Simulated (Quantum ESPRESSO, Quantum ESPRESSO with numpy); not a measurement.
# GaN under biaxial strain, [001] free, part 3 of 3

How do the gap, the valleys and the masses of GaN change in a film strained to its substrate, grown along [001]? The cell was relaxed beforehand at this level; its volume lies 4.0 % over that of the starting entry.

Quantum ESPRESSO 7.5; DFT PBE, scalar-relativistic, plane waves, PseudoDojo norm-conserving pseudopotentials, table sr-pbe-0.4.1-standard.

So far, gap (eV): step 4 (band edges, strain +0 %) 1.74; step 8 (strain 0.005) 1.71; step 10 (strain -0.01) 1.79; step 12 (strain 0.01) 1.64; step 14 (strain -0.015) 1.81.

The database entry behind the starting cell differs from later determinations by our own check (about 0.3 % short, ideal inner coordinate), so it need not match the best structure at ambient conditions.

## 16. Band edges, strain +1.5 %

bands.in reads:

```
&control
  verbosity = 'high'
   calculation = 'bands'
   prefix = 'x'
   outdir = './tmp'
   pseudo_dir = './pseudo'
/
&system
  nbnd = 28
   ibrav = 0
   nat = 4
   ntyp = 2
   ecutwfc = 84.0
   occupations = 'smearing'
   smearing = 'gaussian'
   degauss = 0.001
/
&electrons
  diago_full_acc = .true.
  diago_thr_init = 1.0d-9
   conv_thr = 1.0d-10
   mixing_beta = 0.7
   electron_maxstep = 100
/
ATOMIC_SPECIES
 Ga     69.7230  Ga.upf
 N      14.0070  N.upf
CELL_PARAMETERS angstrom
     3.267478449    0.000000000    0.000000000
    -1.633739225    2.829719343    0.000000000
     0.000000000    0.000000000    5.208514094
ATOMIC_POSITIONS crystal
 Ga     0.333333333   0.666666667  -0.002494413
 Ga     0.666666667   0.333333333   0.497505587
 N      0.333333333   0.666666667   0.377494413
 N      0.666666667   0.333333333   0.877494413
K_POINTS crystal
 106
   0.000000000  0.000000000  0.000000000 1
   0.004160283 -0.002080141  0.000000000 1
   0.000000000  0.003602911  0.000000000 1
   0.000000000  0.000000000  0.006631686 1
   0.002941764  0.001076760  0.000000000 1
   0.002941764 -0.004018525  0.000000000 1
   0.002941764 -0.001470882  0.004689310 1
   0.002941764 -0.001470882 -0.004689310 1
      [... 98 more points cut here ...]
```

On the command line:

```bash
$ OMP_NUM_THREADS=1 mpirun -n 4 pw.x -nk 4 -in bands.in > bands.out
```

The program printed:

```text
[banner, memory and clock lines left out]
Program PWSCF v.7.5

     Atomic positions and unit cell read from directory:
     ./tmp/x.save/

     Message from routine setup:
     using ibrav=0 with symmetry is DISCOURAGED, use correct ibrav instead

     G-vector sticks info

     bravais-lattice index     =            0
     lattice parameter (alat)  =       6.1746  a.u.
     unit-cell volume          =     324.9874 (a.u.)^3
     number of atoms/cell      =            4
     number of atomic types    =            2
     number of electrons       =        36.00
[...]
21.0409  21.0419  23.9453  25.0610

          k = 0.0000 0.0042 0.0000 (  4167 PWs)   bands (ev):

[...]
21.0409  21.0419  23.9453  25.0610

          k = 0.0000 0.0000 0.0042 (  4169 PWs)   bands (ev):

[...]
21.0412  21.0412  23.9464  25.0626

     [... levels at further points cut ...]
          k = 0.0090-0.0090-0.0090 (  4175 PWs)   bands (ev):

[...]
-3.5009  -3.4110  -3.4108  -2.0167   3.1979   8.7447   8.7518   9.7603
     9.7766   9.8463  11.4473  13.5447  18.8668  19.2574  19.2714  20.5733
    21.0327  21.0424  23.9420  25.0554

     XML data file, pseudopotentials, collected wavefunctions
```

Wall time 29 s (4 MPI ranks of Arm Neoverse V1, shared host); peak memory 0.18 GiB.

Principal masses from central differences at 0.008 and 0.03 1/Å; none where several bands meet, where no mass tensor could be fitted or where the gap at the point is too small for a parabola; 0.04 and 0.08 1/Å away from Γ, extrapolated to zero step, since the plane-wave count jumps with k; none for the valence maximum, since another band lies close below it and the curvature changes within a few kT or between the two step lengths. Band extrema:

| band | point | k1 | k2 | k3 | valleys in the zone | degeneracy | E - E_VBM (eV) | direct gap there (eV) | m1 (m_e) | m2 (m_e) | m3 (m_e) | DOS mass of one valley (m_e) | conductivity mass (m_e) | non-parabolicity (1/eV) |
| --- | --- | --- | --- | --- | --- | --- | --- | --- | --- | --- | --- | --- | --- | --- |
| conduction | Γ | 0 | 0 | 0 | 1 | 1 | 1.569 | 1.569 | 0.139 | 0.149 | 0.149 | 0.146 | 0.146 | - |
| valence | Γ | 0 | 0 | 0 | 1 | 1 | 0 | 1.569 | - | - | - | - | - | - |

The gap is 1.569 eV, -174 meV against the first member of the series.

## 17. Cell, strain -2 %

The cell differs from the one that the last finished run ended in (a 3.267 → 3.155 Å, b 3.267 → 3.155 Å, c 5.209 → 5.293 Å).

relax.in reads:

```
&control
   calculation = 'relax'
   prefix = 'x'
   outdir = './tmp'
   pseudo_dir = './pseudo'
   tprnfor = .true.
   tstress = .true.
   forc_conv_thr = 1.5d-04
   etot_conv_thr = 1.0d-06
   nstep = 40
/
&system
   ibrav = 0
   nat = 4
   ntyp = 2
   ecutwfc = 84.0
   occupations = 'smearing'
   smearing = 'gaussian'
   degauss = 0.001
/
&electrons
   conv_thr = 1.0d-10
   mixing_beta = 0.7
   electron_maxstep = 100
/
&ions
/
ATOMIC_SPECIES
 Ga     69.7230  Ga.upf
 N      14.0070  N.upf
CELL_PARAMETERS angstrom
     3.154806778    0.000000000    0.000000000
    -1.577403389    2.732142814    0.000000000
     0.000000000    0.000000000    5.292830772
ATOMIC_POSITIONS crystal
 Ga     0.333333333   0.666666667  -0.000867143
 Ga     0.666666667   0.333333333   0.499132857
 N      0.333333333   0.666666667   0.375867143
 N      0.666666667   0.333333333   0.875867143
K_POINTS automatic
 9 9 4 0 0 0
```

On the command line:

```bash
$ OMP_NUM_THREADS=1 mpirun -n 4 pw.x -nk 4 -in relax.in > relax.out
```

The program printed:

```text
[banner, memory and clock lines left out]
Program PWSCF v.7.5

     Message from routine setup:
     using ibrav=0 with symmetry is DISCOURAGED, use correct ibrav instead

     G-vector sticks info

     bravais-lattice index     =            0
     lattice parameter (alat)  =       5.9617  a.u.
     unit-cell volume          =     307.8653 (a.u.)^3
     number of atoms/cell      =            4
     number of atomic types    =            2
[...]
(criteria: energy <  1.0E-06 Ry, force <  1.5E-04 Ry/Bohr)

     End of BFGS Geometry Optimization

     Final energy             =    -347.5190881418 Ry

     File ./tmp/x.bfgs deleted, as requested
Begin final coordinates

ATOMIC_POSITIONS (crystal)
[...]
N                0.3333333330        0.6666666670        0.3734249536
N                0.6666666670        0.3333333330        0.8734249536
End final coordinates

     XML data file, charge density, pseudopotentials, collected wavefunctions
[key lines of the parts left out:]
!    total energy              =    -347.51908814 Ry
the Fermi energy is    11.1654 ev
convergence has been achieved in   3 iterations
```

Elapsed: 52 s, on 4 MPI ranks; peak memory 0.18 GiB.

With a free strain of +0.94 %, built into this cell, the stress on the free axis is gone.

## 18. Band edges, strain -2 %

bands.in reads:

```
&control
  verbosity = 'high'
   calculation = 'bands'
   prefix = 'x'
   outdir = './tmp'
   pseudo_dir = './pseudo'
/
&system
  nbnd = 28
   ibrav = 0
   nat = 4
   ntyp = 2
   ecutwfc = 84.0
   occupations = 'smearing'
   smearing = 'gaussian'
   degauss = 0.001
/
&electrons
  diago_full_acc = .true.
  diago_thr_init = 1.0d-9
   conv_thr = 1.0d-10
   mixing_beta = 0.7
   electron_maxstep = 100
/
ATOMIC_SPECIES
 Ga     69.7230  Ga.upf
 N      14.0070  N.upf
CELL_PARAMETERS angstrom
     3.154806778    0.000000000    0.000000000
    -1.577403389    2.732142814    0.000000000
     0.000000000    0.000000000    5.292830772
ATOMIC_POSITIONS crystal
 Ga     0.333333333   0.666666667   0.001575046
 Ga     0.666666667   0.333333333   0.501575046
 N      0.333333333   0.666666667   0.373424954
 N      0.666666667   0.333333333   0.873424954
K_POINTS crystal
 106
   0.000000000  0.000000000  0.000000000 1
   0.004016825 -0.002008412  0.000000000 1
   0.000000000  0.003478672  0.000000000 1
   0.000000000  0.000000000  0.006739041 1
   0.002840324  0.001039631  0.000000000 1
   0.002840324 -0.003879955  0.000000000 1
   0.002840324 -0.001420162  0.004765222 1
   0.002840324 -0.001420162 -0.004765222 1
      [... 98 more points cut here ...]
```

On the command line:

```bash
$ OMP_NUM_THREADS=1 mpirun -n 4 pw.x -nk 4 -in bands.in > bands.out
```

The program printed:

```text
[banner, memory and clock lines left out]
Program PWSCF v.7.5

     Atomic positions and unit cell read from directory:
     ./tmp/x.save/

     Message from routine setup:
     using ibrav=0 with symmetry is DISCOURAGED, use correct ibrav instead

     G-vector sticks info

     bravais-lattice index     =            0
     lattice parameter (alat)  =       5.9617  a.u.
     unit-cell volume          =     307.8653 (a.u.)^3
     number of atoms/cell      =            4
     number of atomic types    =            2
     number of electrons       =        36.00
[...]
22.6002  22.6013  25.5602  26.5377

          k = 0.0000 0.0040 0.0000 (  3983 PWs)   bands (ev):

[...]
22.6002  22.6013  25.5602  26.5377

          k = 0.0000 0.0000 0.0040 (  3983 PWs)   bands (ev):

[...]
22.6007  22.6007  25.5629  26.5393

     [... levels at further points cut ...]
          k = 0.0087-0.0087-0.0087 (  3983 PWs)   bands (ev):

[...]
-2.6467  -2.5577  -2.5574  -1.3818   3.5050   9.7643   9.7710  10.4859
    10.7102  10.7226  12.5679  15.2858  19.6359  20.8660  20.8808  20.9911
    22.5910  22.6016  25.5441  26.5318

     XML data file, pseudopotentials, collected wavefunctions
```

Run time: 26 s. Hardware: 4 MPI ranks; peak memory 0.18 GiB; 1.7 min of CPU time.

Principal masses from central differences at 0.008 and 0.03 1/Å; none where several bands meet, where no mass tensor could be fitted or where the gap at the point is too small for a parabola; 0.04 and 0.08 1/Å away from Γ, extrapolated to zero step, since the plane-wave count jumps with k. Band extrema:

| band | point | k1 | k2 | k3 | valleys in the zone | degeneracy | E - E_VBM (eV) | direct gap there (eV) | m1 (m_e) | m2 (m_e) | m3 (m_e) | DOS mass of one valley (m_e) | conductivity mass (m_e) | non-parabolicity (1/eV) |
| --- | --- | --- | --- | --- | --- | --- | --- | --- | --- | --- | --- | --- | --- | --- |
| conduction | Γ | 0 | 0 | 0 | 1 | 1 | 1.823 | 1.823 | 0.15 | 0.178 | 0.178 | 0.168 | 0.168 | - |
| valence | Γ | 0 | 0 | 0 | 1 | 2 | 0 | 1.823 | - | - | - | - | - | - |

The gap is 1.823 eV, +80 meV against the first member of the series.

## 19. Cell, strain +2 %

The cell differs from the one that the last finished run ended in (a 3.155 → 3.284 Å, b 3.155 → 3.284 Å, c 5.293 → 5.197 Å).

Changes to relax.in since step 17:

```diff
@@ -31,5 +31,5 @@
 CELL_PARAMETERS angstrom
-     3.154806778    0.000000000    0.000000000
-    -1.577403389    2.732142814    0.000000000
-     0.000000000    0.000000000    5.292830772
+     3.283574402    0.000000000    0.000000000
+    -1.641787201    2.843658847    0.000000000
+     0.000000000    0.000000000    5.196686881
 ATOMIC_POSITIONS crystal
```

On the command line:

```bash
$ OMP_NUM_THREADS=1 mpirun -n 4 pw.x -nk 4 -in relax.in > relax.out
```

The program printed:

```text
[banner, memory and clock lines left out]
Program PWSCF v.7.5

     Message from routine setup:
     using ibrav=0 with symmetry is DISCOURAGED, use correct ibrav instead

     G-vector sticks info

     bravais-lattice index     =            0
     lattice parameter (alat)  =       6.2051  a.u.
     unit-cell volume          =     327.4519 (a.u.)^3
     number of atoms/cell      =            4
     number of atomic types    =            2
[...]
(criteria: energy <  1.0E-06 Ry, force <  1.5E-04 Ry/Bohr)

     End of BFGS Geometry Optimization

     Final energy             =    -347.5194492874 Ry

     File ./tmp/x.bfgs deleted, as requested
Begin final coordinates

ATOMIC_POSITIONS (crystal)
[...]
N                0.3333333330        0.6666666670        0.3780062449
N                0.6666666670        0.3333333330        0.8780062449
End final coordinates

     XML data file, charge density, pseudopotentials, collected wavefunctions
[key lines of the parts left out:]
!    total energy              =    -347.51944929 Ry
the Fermi energy is     9.8345 ev
convergence has been achieved in   3 iterations
```

Elapsed: 55 s, on 4 MPI ranks; peak memory 0.18 GiB; 3.7 min of CPU time.

With a free strain of -0.90 %, built into this cell, the stress on the free axis is gone.

## 20. Band edges, strain +2 %

bands.in reads:

```
&control
  verbosity = 'high'
   calculation = 'bands'
   prefix = 'x'
   outdir = './tmp'
   pseudo_dir = './pseudo'
/
&system
  nbnd = 28
   ibrav = 0
   nat = 4
   ntyp = 2
   ecutwfc = 84.0
   occupations = 'smearing'
   smearing = 'gaussian'
   degauss = 0.001
/
&electrons
  diago_full_acc = .true.
  diago_thr_init = 1.0d-9
   conv_thr = 1.0d-10
   mixing_beta = 0.7
   electron_maxstep = 100
/
ATOMIC_SPECIES
 Ga     69.7230  Ga.upf
 N      14.0070  N.upf
CELL_PARAMETERS angstrom
     3.283574402    0.000000000    0.000000000
    -1.641787201    2.843658847    0.000000000
     0.000000000    0.000000000    5.196686881
ATOMIC_POSITIONS crystal
 Ga     0.333333333   0.666666667  -0.003006245
 Ga     0.666666667   0.333333333   0.496993755
 N      0.333333333   0.666666667   0.378006245
 N      0.666666667   0.333333333   0.878006245
K_POINTS crystal
 106
   0.000000000  0.000000000  0.000000000 1
   0.004180777 -0.002090388  0.000000000 1
   0.000000000  0.003620659  0.000000000 1
   0.000000000  0.000000000  0.006616627 1
   0.002956256  0.001082065  0.000000000 1
   0.002956256 -0.004038320  0.000000000 1
   0.002956256 -0.001478128  0.004678662 1
   0.002956256 -0.001478128 -0.004678662 1
      [... 98 more points cut here ...]
```

On the command line:

```bash
$ OMP_NUM_THREADS=1 mpirun -n 4 pw.x -nk 4 -in bands.in > bands.out
```

The program printed:

```text
[banner, memory and clock lines left out]
Program PWSCF v.7.5

     Atomic positions and unit cell read from directory:
     ./tmp/x.save/

     Message from routine setup:
     using ibrav=0 with symmetry is DISCOURAGED, use correct ibrav instead

     G-vector sticks info

     bravais-lattice index     =            0
     lattice parameter (alat)  =       6.2051  a.u.
     unit-cell volume          =     327.4519 (a.u.)^3
     number of atoms/cell      =            4
     number of atomic types    =            2
     number of electrons       =        36.00
[...]
20.8333  20.8344  23.7216  24.8613

          k = 0.0000 0.0042 0.0000 (  4223 PWs)   bands (ev):

[...]
20.8333  20.8344  23.7216  24.8613

          k = 0.0000 0.0000 0.0042 (  4223 PWs)   bands (ev):

[...]
20.8336  20.8336  23.7225  24.8629

     [... levels at further points cut ...]
          k = 0.0091-0.0091-0.0091 (  4217 PWs)   bands (ev):

[...]
-3.6190  -3.5290  -3.5288  -2.1023   3.1541   8.6090   8.6162   9.6363
     9.6526   9.7531  11.2861  13.3107  18.7615  19.0427  19.0567  20.5274
    20.8253  20.8349  23.7198  24.8558

     XML data file, pseudopotentials, collected wavefunctions
```

It took 28 s on 4 MPI ranks; peak memory 0.18 GiB.

Principal masses from central differences at 0.008 and 0.03 1/Å; none where several bands meet, where no mass tensor could be fitted or where the gap at the point is too small for a parabola; 0.04 and 0.08 1/Å away from Γ, extrapolated to zero step, since the plane-wave count jumps with k. Band extrema:

| band | point | k1 | k2 | k3 | valleys in the zone | degeneracy | E - E_VBM (eV) | direct gap there (eV) | m1 (m_e) | m2 (m_e) | m3 (m_e) | DOS mass of one valley (m_e) | conductivity mass (m_e) | non-parabolicity (1/eV) |
| --- | --- | --- | --- | --- | --- | --- | --- | --- | --- | --- | --- | --- | --- | --- |
| conduction | Γ | 0 | 0 | 0 | 1 | 1 | 1.5 | 1.5 | 0.136 | 0.145 | 0.145 | 0.142 | 0.142 | - |
| valence | Γ | 0 | 0 | 0 | 1 | 1 | 0 | 1.5 | 0.126 | 2.34 | 2.34 | 0.884 | 0.34 | - |

The gap is 1.500 eV, -243 meV against the first member of the series.

## 21. The series

This step: DFT PBE, scalar-relativistic, plane waves, PseudoDojo norm-conserving pseudopotentials, table sr-pbe-0.4.1-standard (Quantum ESPRESSO with numpy post-processing).

In-plane strain imposed, axis 001 free. Series, by row:

| imposed strain | strain of the first free axis | strain of the second free axis | pressure (GPa) | volume (Å³/atom) | gap (eV) | VBM | CBM | electron conductivity mass (m_e) | hole conductivity mass (m_e) | next valence level below the top (eV) |
| --- | --- | --- | --- | --- | --- | --- | --- | --- | --- | --- |
| -0.02 | 0.00935 | - | 5.76 | 11.4 | 1.823 | Γ | Γ | 0.168 | 1.43 | - |
| -0.015 | 0.007 | - | 4.25 | 11.49 | 1.81 | Γ | Γ | 0.165 | 1.45 | - |
| -0.01 | 0.00467 | - | 2.78 | 11.59 | 1.791 | Γ | Γ | 0.162 | 1.49 | - |
| -0.005 | 0.00236 | - | 1.37 | 11.68 | 1.769 | Γ | Γ | 0.159 | 1.54 | 0.0783 |
| 0 | 6.00e-5 | - | 0.01 | 11.77 | 1.743 | Γ | Γ | 0.156 | 1.61 | - |
| 0.005 | -0.00221 | - | -1.3 | 11.86 | 1.708 | Γ | Γ | 0.153 | - | 0.0054 |
| 0.01 | -0.00448 | - | -2.55 | 11.95 | 1.639 | Γ | Γ | 0.149 | - | 0.0425 |
| 0.015 | -0.00673 | - | -3.75 | 12.04 | 1.569 | Γ | Γ | 0.146 | - | 0.0767 |
| 0.02 | -0.00899 | - | -4.89 | 12.13 | 1.5 | Γ | Γ | 0.142 | 0.34 | 0.1081 |

## 22. Outcome

| Quantity | Value |
| --- | --- |
| strain -2 % | gap 1.823 eV, electron conductivity mass 0.168 mₑ |
| strain -1.5 % | gap 1.810 eV, electron conductivity mass 0.165 mₑ |
| strain -1 % | gap 1.791 eV, electron conductivity mass 0.162 mₑ |
| strain -0.5 % | gap 1.769 eV, electron conductivity mass 0.159 mₑ |
| strain +0 % | gap 1.743 eV, electron conductivity mass 0.156 mₑ |
| strain +0.5 % | gap 1.708 eV, electron conductivity mass 0.153 mₑ |
| strain +1 % | gap 1.639 eV, electron conductivity mass 0.149 mₑ |
| strain +1.5 % | gap 1.569 eV, electron conductivity mass 0.146 mₑ |
| strain +2 % | gap 1.500 eV, electron conductivity mass 0.142 mₑ |

**Reading.** Under compression the gap changes by +40 meV for each per cent of compression (line through 5 points, worst residual 4 meV). Under tension the gap changes by -125 meV for each per cent of tension (line through 5 points, worst residual 14 meV). At small strain the free axis responds with -0.46 times the imposed strain, which is −2C13/C33 for this axis. The structure type is kept, and no dislocations or phase changes relieve the strain. Valleys keep the names that they have in the unstrained crystal. Masses in the series are curvatures where the edge is a single band and thermal averages where it is degenerate or crowded, so they are not all alike in kind. Semilocal functionals usually give gaps that are too small, and light masses that are too light along with them. Spin–orbit coupling is left out, which can shift and split bands of the heavier elements.

[Launcher and loader lines and one remark on files are left out of these logs.]

[Logs are printed without paths, hosts, clocks, repeated set-up lines and the standing remarks that a program may print on its own settings, such as how far it seeks lower states.]

[Hosts, paths, dates, database ids (printed as entryN), source tags and the programs' standing remarks are cut or masked in the printed files.]
